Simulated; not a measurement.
# V_Ca-P_O in CaO (Fm-3m), charge +1, part 2 of 2

Aim: the structure, spin and electronic states of V_Ca-P_O in CaO (Fm-3m) with charge +1. The model is a cell of 32 host atoms with 1 site emptied and P put on another atom's site.

Plane-wave PAW DFT, PBEsol; relaxation and single points of a defect supercell at fixed charge in a uniform background.

So far. Step 2 (Geometry, PBEsol): Among the atoms that came to bonding distance: O21–P17 1.66 Å (from 3.37).

### Step 3. Single point on the relaxed structure

Level of this step: plane-wave PAW DFT, PBEsol; single point of a charged defect supercell on the structure relaxed with PBEsol.

This run also reports how far each state near the gap is spread, and the spin density at the nuclei.

Input file qp1_M2.point/input.yaml:

```yaml
crystal:
  checkpoint: "../qp1_M2.relax.run"
  host: checkpoint
total_charge: 1
basis:
  ecutwfc: 420
  xc_grid: 2
hamiltonian:
  xc: pbesol
kpoints:
  mp_grid: { grid: [1, 1, 1], shift: [0.25, 0.25, 0.25] }
magnetization:
  spin_polarized: true
  initial_magnetization: 2
  spin_locking: { lock_magnetization: hard }
scf:
  occupations: { method: fermi_dirac, width: 0.01 }
  max_iter: 60
output:
  forces: true
  eigenvalues: true
  charged_corrections:
    epsilon: 3.86
    static_epsilon: 15.74
    defect_position: [0.125, 0.375, 0.25]
  eigenstates: { localisation: true }
  populations: true
  efg: {}
checkpoint:
  read: "../qp1_M2.relax.run"
  write: "../qp1_M2.point.run"
  compress: false
  write_wavefunctions: false
  write_every: 100000
```

Run with:

```
$ dft run input.yaml --threads 2 --pin off --max-ram 3768MiB --backend cpu --events-out ev --progress --plain --runs-dir out
```

Numbers of over 12 decimals in the logs are rounded to 6 here.

The program printed:

```text
[...]
crystal.checkpoint: the structure is that of <dir>, a `relax` run, at its step 18: its result, under pbesol at a charge of 1 e; 31 atoms read, 0 with a starting moment; crystal.structure_sha256 for this input is
[...]
Crystal: 31 atoms, lattice volume = 433.344 Å³
Basis set: ecut = 420 eV, 8391 PW (Γ), exchange–correlation on 120×120×120 points (8 copies of the dense FFT grid, shifted against one another)
Bands: 154, of which v1, the nominal top of the filled ones, is band 122 counted from 1 (121 counted from 0)
Symmetry: 1 space group operations
[...]
k-points: 1
[...]
Stability of the state it starts from, as read at its close in the collinear treatment: not read negative (Ritz values of 1 − χ₀K, real part plus size of imaginary part, from 0.95 to 1.2, by its mixing steps under no symmetry); [...]
Starting moments: Σ|m| = 2 μB on 31 of 31 sites; this step starts from the density that it was given
[...]
iter 1 solved again at ethr=1.00e-12 eV; its pass at ethr=3.10e-3 eV (dr2=1.23e-9 eV) is discarded
[...]
SCF iter   2: F=-36116.778564 eV  HF=-36116.778564 eV  |F-HF|=3.27e-10  |Δ(HF+E_count)|=  2.04e-10  Δρ=2.33e-7 (↑2.33e-7 ↓2.06e-7)  dr2=6.64e-10  dr2_m=5.46e-11  M=2.000 μB ∫|m|=2.063 μB  ethr=1.00e-12  ⟨swp⟩=2.0  Hψ=410  notcnv=0
SCF 1 converged in 2 iterations: F = -36116.778564 eV  dr2 = 6.64e-10
[...]
SCF converged after 2 iterations
Magnetization: 2.0000 μB (123.0000 up, 121.0000 down)
Absolute magnetization: 2.0669 μB (∫|ρ↑−ρ↓|, with the PAW one-centre terms)
[...]
Per-site moments (μB) at R_I (Å): [(0.015766, 0.920078), (0.000700287, 0.949544), (0.00231042, 0.936668), [... 28 left out ...]
Free energy (F): -36116.778564 eV
[...]
Internal energy: -36116.778564 eV  (E = F + TS)
E sigma→0 (E₀):  -36116.778564 eV
Fermi energy:    9.484515 (↑ 10.249248, ↓ 8.510954) eV
[...]
--- Forces (eV/Å), atoms counted from 1 ---
  atom   1  Ca     0.00098935     0.00024910    -0.00235067
  atom   2  Ca    -0.00116832    -0.00029469     0.00078144
  atom   3  Ca     0.00177835    -0.00019551    -0.00137171
  [... 2 atoms left out ...]
  atom   6  Ca    -0.00139038    -0.00000429    -0.00058903
  [... 4 atoms left out ...]
  atom  11  Ca     0.00110883     0.00002263     0.00000362
  [... 1 atom left out ...]
  atom  13  Ca     0.00010436    -0.00012602    -0.00095490
  [... 3 atoms left out ...]
  atom  17  P      0.00025008    -0.00047750     0.00270038
  atom  18  O     -0.00015589     0.00126228    -0.00089110
  [... 2 atoms left out ...]
  atom  21  O      0.00089353     0.00056052    -0.00116969
  [... 1 atom left out ...]
  atom  23  O     -0.00130553     0.00030402    -0.00026889
  [... 2 atoms left out ...]
  atom  26  O      0.00078977    -0.00106177    -0.00096454
  [... 5 atoms left out ...]
  max |Σ_I F_I| component: 2.39e-5 eV/Å
--- PAW observables at the nuclei: V_zz in 10²¹ V/m², potentials from the cell's mean, atoms counted from 1 ---
  atom   1  Ca V_zz =    +1.650170   η = 0.5501   by run symmetry: allowed
            electrostatic potential = -2216.789364 V   contact ρ = 41139.314701 e/Å³   contact ρ_s (e/Å³): all electrons +0.069783, valence +0.097639
  [... 2 lines on atoms farther from the defect left out ...]
  atom   3  Ca V_zz =    +4.331735   η = 0.3252   by run symmetry: allowed
[...]
atom   6  Ca V_zz =    +2.862992   η = 0.2804   by run symmetry: allowed
[...]
atom  11  Ca V_zz =    +0.695089   η = 0.7087   by run symmetry: allowed
[...]
atom  13  Ca V_zz =    +2.863147   η = 0.2811   by run symmetry: allowed
[...]
atom  17  P  V_zz =    +5.882747   η = 0.9332   by run symmetry: allowed
[...]
atom  18  O  V_zz =    +1.133495   η = 0.0333   by run symmetry: allowed
[...]
atom  21  O  V_zz =    +8.168133   η = 0.2155   by run symmetry: allowed
[...]
atom  23  O  V_zz =    +0.503239   η = 0.2377   by run symmetry: allowed
[...]
atom  26  O  V_zz =    +1.135630   η = 0.0339   by run symmetry: allowed
[...]
--- Charged-cell corrections in eV (Makov–Payne, q = +1.000 e, ε = 3.860 of the electrons, 15.740 with the ions) ---
[...]
E_corr1          = +0.711962  (monopole, q²α_M/2εL)
  F Makov-Payne    = n/a  (the rows are of the electrons' constant alone; dft place-levels tells what screens the charge)
[...]
--- Band table (eV) ---
[...]
--- Löwdin populations: 31 sites ---
  site symbol       q [e]    m [muB]
     0     Ca      8.3523     0.0092
     1     Ca      8.3517     0.0006
     2     Ca      8.3527     0.0036
  [... 2 atoms left out ...]
     5     Ca      8.3734     0.0200
  [... 4 atoms left out ...]
    10     Ca      8.3581     0.0006
  [... 1 atom left out ...]
    12     Ca      8.3734     0.0200
  [... 3 atoms left out ...]
    16      P      4.7751     1.2186
    17      O      7.2259     0.1589
  [... 2 atoms left out ...]
    20      O      6.9170     0.1493
  [... 1 atom left out ...]
    22      O      7.2747     0.0396
  [... 2 atoms left out ...]
    25      O      7.2259     0.1590
  [... 5 atoms left out ...]
  spilling = 0.020300 (of n_electrons = 244.000000)
```

It took 29 s on 2 threads of Arm Neoverse N1, shared host; peak memory 0.95 GiB.

From eigenstates.tsv, first k-point; energies on the run's zero. The participation number counts the atoms that a state is spread over, of 31; bands count from 0.

```
spin  band  energy (eV)  occupation  participation  largest share on  share
down   115        6.901        1.00            9.5               O24   0.18
down   116        6.916        1.00            7.6               O18   0.22
down   117        6.924        1.00            9.9               O18   0.17
down   118        6.962        1.00            9.6               O24   0.16
down   119        7.085        1.00            3.1               O23   0.55
down   120        7.528        1.00            4.4               O18   0.33
down   121        9.494        0.00            4.1               P17   0.47
down   122       10.465        0.00            3.9               P17   0.47
down   123       11.409        0.00           10.2               P17   0.21
down   124       11.974        0.00           15.7               P17   0.14
down   125       12.542        0.00           23.2               Ca3   0.09
  up   117        6.884        1.00           10.4               O24   0.16
  up   118        6.940        1.00            7.4               O16   0.23
  up   119        6.998        1.00            4.8               O23   0.41
  up   120        7.200        1.00            6.1               O18   0.26
  up   121        8.467        1.00            4.6               P17   0.43
  up   122        9.475        1.00            3.8               P17   0.47
  up   123       11.024        0.00            9.3               P17   0.23
  up   124       11.667        0.00           12.5               P17   0.18
  up   125       12.450        0.00           19.5              Ca12   0.11
  up   126       12.589        0.00           22.8               Ca5   0.08
  up   127       12.695        0.00           23.2              Ca12   0.09
```

Under PBEsol at one point at (¼, ¼, ¼), the highest filled state is spin up, spread over 4 of 31 atoms, and the lowest empty one, 0.02 eV above it, is spin down, spread over 4 of 31 atoms.

Löwdin populations of the atoms near the centre, and their excess over far atoms of the same element, which can also hold differences between inequivalent host sites (the log counts sites from 0):

```
atom  distance from the centre (Å)  electrons  excess
 P17                          0.67      4.775       -
 O21                          2.24      6.917  -0.381
 O23                          2.77      7.275  -0.023
 Ca3                          2.78      8.353   0.000
 Ca6                          2.79      8.373   0.021
 O26                          2.79      7.226  -0.072
Ca13                          2.79      8.373   0.021
 O18                          2.79      7.226  -0.072
```

The largest moments in the atoms' spheres: P17 0.24, O26 0.15, O18 0.15, O21 0.11, O23 0.04, Ca1 0.02 μB.

Isotropic hyperfine couplings from the contact spin densities (Fermi contact term with core polarisation, no dipolar part), the largest:

```
atom  isotope  distance from the centre (Å)  contact spin density (e/Å³)  A (MHz)
 P17      31P                          0.67                         3.62    485.5
 O26      17O                          2.79                        0.785    -35.3
 O18      17O                          2.79                        0.784    -35.2
Ca14     43Ca                          4.89                        0.506    -11.3
Ca13     43Ca                          2.79                        0.288     -6.4
 Ca6     43Ca                          2.79                        0.288     -6.4
 O27      17O                          3.66                        0.135     -6.1
Ca12     43Ca                          3.71                        0.240     -5.4
 O23      17O                          2.77                        0.115     -5.2
 O21      17O                          2.24                       0.0828     -3.7
```

From the caveats of place-levels on the PBEsol run of this state at one point at (¼, ¼, ¼), each cut to its opening words:

- charge +1 (2 μB): how wide its charge is, is not read beside other atoms or cores, and a band state would take no correction
- charge +1 (2 μB): its displacements don't fall off away from the defect: farther atoms stand 0.044 Å off the host's places
- charge +1 (2 μB): flagged: stability check not made

### Step 4. Summary of results

```yaml
charge: +1
total_moment: 2.00 μB, locked in the input
energy_over_the_lowest_state_of_this_charge_uncorrected: 1.49 eV
energy_gained_in_the_first_finished_relaxation_of_this_state_as_set_up: 8.12 eV, from the randomly displaced start
largest_displacement_from_the_ideal_sites: 1.78 Å
atoms_nearest_to_the_centre: P 0.67, O 2.24, O 2.77, Ca 2.78, Ca 2.79, O 2.79, Ca 2.79, O 2.79 Å
correction_by_place_levels_image_charge_and_alignment_pbesol: -0.15 eV
highest_filled_state_at_the_first_k_point: spin up, spread over 4 of 31 atoms
lowest_empty_state_at_the_first_k_point: 0.02 eV above it, spin down, spread over 4 of 31 atoms
largest_contact_hyperfine_coupling: 485 MHz (31P, P17)
```

At charge +1 the cell relaxes by 8.12 eV from its start (a figure that depends in part on that start) in its first finished relaxation; after the last one (PBEsol) atoms stand up to 1.78 Å from the ideal sites; at the first k-point the highest filled state is spread over 4 of 31 atoms and the lowest empty one lies 0.02 eV above it. place-levels (PBEsol) holds charge +1 at 0 μB (lowest) and 2 μB (1.54 eV over the lowest), and puts (+1/0) at 3.22 eV (no change of the lowest state) above the valence top, with a gap of 3.54 eV. Another run of this charge, with another spin or start, lies 1.49 eV lower under PBEsol at one point at (¼, ¼, ¼), so this is not the ground state. The energy fell by 8.120 eV from the randomly displaced start; against the sites as typed, P17 ends farthest off, by 1.78 Å, once the mean shift is taken out. What this leaves open: one k-point off the zone centre stands for the whole zone; the images are only 8.3 Å apart; PBEsol makes the gap too small and tends to spread out bound carriers.

[Logs are printed without paths, hosts, clocks, repeated set-up lines and the standing remarks that a program may print on its own settings, such as how far it seeks lower states.]

[Hosts, paths, dates, database ids (printed as entryN), source tags and the programs' standing remarks are cut or masked in the printed files.]

[A defect's name tells the site on which it was built; relaxed atoms can leave that site.]

[For some hosts the program warned that the k-mesh of the response run may be too coarse for force constants and the static dielectric constant; such warnings are not shown here.]
